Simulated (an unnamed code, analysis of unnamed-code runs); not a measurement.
# Formation energy and levels of the vacancy V_Si (Si site 2) in SiC (P6_3mc)

Wanted: the transition levels of a vacancy in SiC (P6_3mc), from a cell of 256 host atoms with 1 Si taken out.

Program: the unnamed code. Level of theory: place-levels on PBE runs: charge-transition levels and formation energies with image-charge correction and potential alignment at the atomic sites. Results are calculated unless marked as measured.

**Measured values to reproduce.**

For SiC, 4H polytype (bulk crystal), “Local vibrational modes of Si vacancy spin qubits in SiC” (2020, arxiv:2002.00067) quotes earlier work: band gap (experimental band gap quoted from earlier work) 3.2 eV [Literature value quoted in passing in the theory part; rounded, temperature not stated].

Most raw output is cut from this account.

## 1. Starting point

The cell holds 255 atoms: 127 Si and 128 C. Its edges and angles: a = 12.377 Å, b = 12.377 Å, c = 20.258 Å, α = 90.0°, β = 90.0°, γ = 120.0°. It derives from SiC (space group P6_3mc). Nearest the centre at fractional (0.333, 0.417, 0.625): C108 at 1.90 Å, C92 at 1.90 Å, C172 at 1.90 Å, C94 at 1.90 Å, Si105 at 3.09 Å, Si26 at 3.09 Å, Si169 at 3.09 Å, Si10 at 3.09 Å.

The host's dielectric constants go in as inputs: (7.02, 7.02, 7.32) for the electrons alone, (10.34, 10.34, 11.03) with the ions, computed on the host (DFPT, PBE).

The cell's shortest repeat is 12.4 Å.

## 2. What was run first

Levels follow from differences of total energies between charge states, each relaxed by itself.

Random displacements of about 0.05 Å break the site symmetry at the start, so that the relaxation can reach a distorted minimum if there is one. Forces are taken at the zone centre alone. The cell holds 1 electron more than the neutral one, with a uniform background that keeps it neutral on the whole. The moment is locked at 3 μB to get this spin state; other moments, where tried, are runs of their own.

The sampling was tested on the host first: at the k-points planned (1x1x1 Gamma-centred) its energy lies 0.032 eV an atom from the dense-mesh value, so the final energies take a denser sampling.

One state's input; the others differ in charge, spin, start and seed, and in occupations where the table says so.

Input file qm1_M3.relax_smeared/input.yaml:

```yaml
crystal:
  lattice:
    - [3.09413765, 3.0e-08, 0.0]
    - [-1.54706885, 2.67960179, 0.0]
    - [0.0, 0.0, 10.12919871]
  atoms:
    - { symbol: Si, position: [0.0, 0.0, 0.49984858] }
    - { symbol: Si, position: [0.33333333, 0.66666667, 0.24990381] }
    - { symbol: Si, position: [0.66666667, 0.33333333, 0.74990381] }
    - { symbol: Si, position: [0.0, 0.0, 0.99984858] }
    - { symbol: C, position: [0.0, 0.0, 0.18730338] }
    - { symbol: C, position: [0.0, 0.0, 0.68730338] }
    - { symbol: C, position: [0.33333333, 0.66666667, 0.43794423] }
    - { symbol: C, position: [0.66666667, 0.33333333, 0.93794423] }
  supercell: [4, 4, 2]
  defects: [{ vacancy: 89 }]
total_charge: -1
basis:
  ecutwfc: 420
  xc_grid: 2
hamiltonian:
  xc: pbe
kpoints:
  mp_grid: { grid: [1, 1, 1] }
magnetization:
  spin_polarized: true
  initial_magnetization: 3
  spin_locking: { lock_magnetization: hard }
scf:
  occupations: { method: fermi_dirac, width: 0.01 }
  max_iter: 80
output:
  forces: true
  charged_corrections:
    epsilon: [7.02, 7.02, 7.32]
    static_epsilon: [10.34, 10.34, 11.03]
relax:
  f_tol: 0.01
  max_steps: 80
  random_displacement: { amplitude: 0.05, seed: 9946 }
checkpoint:
  write: "../qm1_M3.relax_smeared.run"
  compress: false
  write_wavefunctions: true
  write_every: 100000
```

Launch:

```bash
$ dft run input.yaml --threads 12 --pin off --max-ram 56524MiB --backend cuda --events-out ev --progress --plain --runs-dir out --max-vram 78GiB
```

The relaxed structure is kept and the sampling changed to a 2×2×2 shifted mesh.

The run of this state that the levels use, under PBE:

Input file qm1_M3.point/input.yaml:

```yaml
crystal:
  checkpoint: "../qm1_M3.relax_smeared.run"
  host: checkpoint
total_charge: -1
basis:
  ecutwfc: 420
  xc_grid: 2
hamiltonian:
  xc: pbe
kpoints:
  mp_grid: { grid: [2, 2, 2], shift: [0.5, 0.5, 0.5] }
magnetization:
  spin_polarized: true
  initial_magnetization: 3
  spin_locking: { lock_magnetization: hard }
scf:
  occupations: { method: fermi_dirac, width: 0.01 }
  max_iter: 80
output:
  forces: true
  eigenvalues: true
  charged_corrections:
    epsilon: [7.02, 7.02, 7.32]
    static_epsilon: [10.34, 10.34, 11.03]
    defect_position: [0.333333, 0.416667, 0.624952]
  eigenstates: { localisation: true }
  populations: true
  efg: {}
  band_densities: [{ bands: [v1, v1] }, { bands: [c1, c1] }]
  write_density: true
  write_potential: true
  volumetric_format: npy
checkpoint:
  read: "../qm1_M3.relax_smeared.run"
  write: "../qm1_M3.point.run"
  compress: false
  write_wavefunctions: false
  write_every: 100000
```

Relaxations under PBE at the zone centre alone; times on 1 × NVIDIA GB200 with 12 threads of Arm Neoverse V2, shared host:

```
charge  moment (μB)  occupations    outcome  steps  largest displacement against the far atoms (Å)  time
    −1            3  fermi-dirac  converged      3                                            0.18  12 s
     0            2  fermi-dirac  converged      4                                            0.21  15 s
```

Single points under PBE at a 2×2×2 shifted mesh; times on 1 × NVIDIA GB200 with 12 threads of Arm Neoverse V2, shared host:

```
charge  moment (μB)  occupations    outcome  time
    −1            3  fermi-dirac  converged  51 s
     0            2  fermi-dirac  converged  52 s
```

Distances (Å) from the ideal centre to the nearest atoms after relaxation with PBE:

```
charge  moment (μB)      1.      2.      3.      4.       5.       6.
    −1            3  C 2.06  C 2.07  C 2.07  C 2.09  Si 3.08  Si 3.08
     0            2  C 2.09  C 2.10  C 2.10  C 2.11  Si 3.08  Si 3.08
```

## 3. Placing the levels, PBE

A charged cell interacts with its images and the background, and its potential has another zero than the host's. place-levels removes the first by a point-charge model, screened by the static dielectric constant since the ions have relaxed around the charge, and the second by comparing potentials at atoms far from the defect.

The host is a run of the defect-free crystal in the same cutoffs, grids and k-points, so that basis and sampling errors cancel in part in the differences. Its band edges come from a run of the primitive cell that searches the zone for them. The host is run in a cell of 32 atoms on a matching mesh. Chemical potentials are energies per atom of Si (diamond), run with the same functional and cutoff.

Input file levels.point.yaml:

```yaml
host:
  run: host.point.run
  levels_from: { run: edges.point.run }
states: [qm1_M3.point.run, q0_M2.point.run]
geometry_from:
  qm1_M3.point.run: qm1_M3.relax_smeared.run
  q0_M2.point.run: q0_M2.relax_smeared.run
  host.point.run: host.relax.run
chemical_potentials:
  Si:
    energy: -635.809351
    dataset: "<sha256 of the dataset>"
epsilon: [7.02, 7.02, 7.32]
static_epsilon: [10.34, 10.34, 11.03]
vertical:
  - { from: qm1_M3.point.run, to: qm1_M3.point_neutral.run }
```

Launch:

```bash
$ dft place-levels levels.point.yaml -- --threads 12 --pin off --max-ram 56524MiB --backend cuda --max-vram 78GiB
```

It took 0.66 s on 12 threads of Arm Neoverse V2, shared host.

Levels between the charges placed, in eV above the valence top:

```
     gap (eV)  (0/−1)
PBE      2.23    0.65
```

Corrections by state:

```
charge  moment (μB)  image terms and alignment (eV)  band filling (eV)                                  ε used  over the lowest of its charge, as the program ranks them, band filling apart (eV)
     0          2.0                           0.000                  -                                       -                                                                              0.000
    −1          3.0                           0.207                  -  principal values (10.34, 10.34, 11.03)                                                                              0.000
```

The charged structures listed were also run neutral, and place-levels reads from each pair, by the potential or the spins, how wide the charge is by which they differ; that can be the carrier of either run.

```
charge  rms radius (Å)  spread where it is widest against the cell (Å)  wide from (Å)  reading
    −1             3.3                                            2.23           1.86     wide
```

The neutral runs of these pairs need not share the spin of the lowest neutral state, and very wide values only mean spread over the cell.

From the program's caveats on the states, each cut to its opening words:

- charge −1 (3 μB): it parts from the run at its places by a charge that spreads by about 2.2 Å along one vector (1.9 Å or more is wide), by its potential at epsilon [7.02, 7.02, [...]

The host's formation energy from the elements is -0.272 eV per atom; it sets how far the chemical potentials can move.

Limit set by the element alone; other compounds of these elements are not counted. Chemical potentials from the elements' reference states: C 0.00 eV, Si -0.54 eV. Formation energies (C-rich), with the Fermi level at the valence top and at the conduction bottom (gap 2.23 eV):

```
charge  at valence top (eV)  at conduction bottom (eV)  correction included (eV)
     0                 7.12                       7.12                      0.00
    −1                 7.77                       5.54                      0.21
```

```tsv
Fermi level (eV)	lowest formation energy (eV)
0.00	7.12
0.20	7.12
0.41	7.12
0.61	7.12
0.81	6.96
1.01	6.75
1.22	6.55
1.42	6.35
1.62	6.14
1.83	5.94
2.03	5.74
2.23	5.54
```

Limit set by the element alone; other compounds of these elements are not counted. Chemical potentials from the elements' reference states: Si 0.00 eV, C -0.54 eV. Formation energies (Si-rich), with the Fermi level at the valence top and at the conduction bottom (gap 2.23 eV):

```
charge  at valence top (eV)  at conduction bottom (eV)  correction included (eV)
     0                 7.66                       7.66                      0.00
    −1                 8.31                       6.08                      0.21
```

| Fermi level (eV) | lowest formation energy (eV) |
| --- | --- |
| 0.00 | 7.66 |
| 0.20 | 7.66 |
| 0.41 | 7.66 |
| 0.61 | 7.66 |
| 0.81 | 7.50 |
| 1.01 | 7.30 |
| 1.22 | 7.09 |
| 1.42 | 6.89 |
| 1.62 | 6.69 |
| 1.83 | 6.49 |
| 2.03 | 6.28 |
| 2.23 | 6.08 |

## 4. The same at the relaxations' own k-points

The relaxations' own energies give the levels at their sampling, for comparison.

Input file levels.relax_mesh.yaml:

```yaml
host:
  run: host.relax.run
  levels_from: { run: edges.relax.run }
states: [qm1_M3.relax_smeared.run, q0_M2.relax_smeared.run]
chemical_potentials:
  Si:
    energy: -635.809351
    dataset: "<sha256 of the dataset>"
```

Launch:

```bash
$ dft place-levels levels.relax_mesh.yaml -- --threads 12 --pin off --max-ram 56524MiB --backend cuda --max-vram 78GiB
```

Wall time 0.25 s (12 threads).

Levels between neighbouring charges, in eV above the valence top:

```
                       gap (eV)  (0/−1)
the zone centre alone      2.23    0.75
 a 2×2×2 shifted mesh      2.23    0.65
```

Going from the zone centre alone to a 2×2×2 shifted mesh moves the levels that carry no band-filling term by up to 0.11 eV and formation energies against the elements by up to 0.52 eV.

## 5. Results

| Quantity | Value |
| --- | --- |
| gap of the host | 2.23 eV (PBE) |
| level (0/minus 1) | 0.65 eV above the valence top |
| lowest of the charges placed, just above the valence top (0.02 eV) | 0 |
| lowest of the charges placed, just below the conduction bottom (0.02 eV) | −1 |
| lowest formation energy at mid-gap of the charges run, C-rich | 6.65 eV |
| lowest formation energy at mid-gap of the charges run, Si-rich | 7.20 eV |

**Reading.** Of the charges placed (−1 and 0), the lowest changes at 0.65 eV (0/−1) above the valence top, in a gap of 2.23 eV. Charges above 0 and below −1 were not placed, so these runs say nothing of levels that involve them. States placed: 0 at 2 μB; −1 at 3 μB. Other spin states or structures, where not listed, weren't placed. Going from the zone centre alone to a 2×2×2 shifted mesh moves the levels that carry no band-filling term by up to 0.11 eV and formation energies against the elements by up to 0.52 eV. Limits: PBE makes the gap too small and tends to spread out bound carriers; force components of up to 0.17 eV/Å remain in a run at the final settings.

Comparison with the measured values:

```
                             quantity  measured              PBE
band gap (least gap of the host) (eV)       3.2  2.23 (-0.97 eV)
```

Measured values from arxiv:2002.00067 (2020).

**Verdict.** The band gap is off by -0.97 eV: a clear miss. Local and semilocal functionals usually give gaps below the measured ones. Zero-point and thermal motion shift the measured gap.

[Logs are printed without paths, hosts, clocks, repeated set-up lines and the standing remarks that a program may print on its own settings, such as how far it seeks lower states.]

[Hosts, paths, dates, database ids (printed as entryN), source tags and the programs' standing remarks are cut or masked in the printed files.]

[Where a table of states has a column of steps, it counts the stored structures, which are thinned; the runs took as many ionic steps or more.]

[A defect's name tells the site on which it was built; relaxed atoms can leave that site.]

[For some hosts the program warned that the k-mesh of the response run may be too coarse for force constants and the static dielectric constant; such warnings are not shown here.]
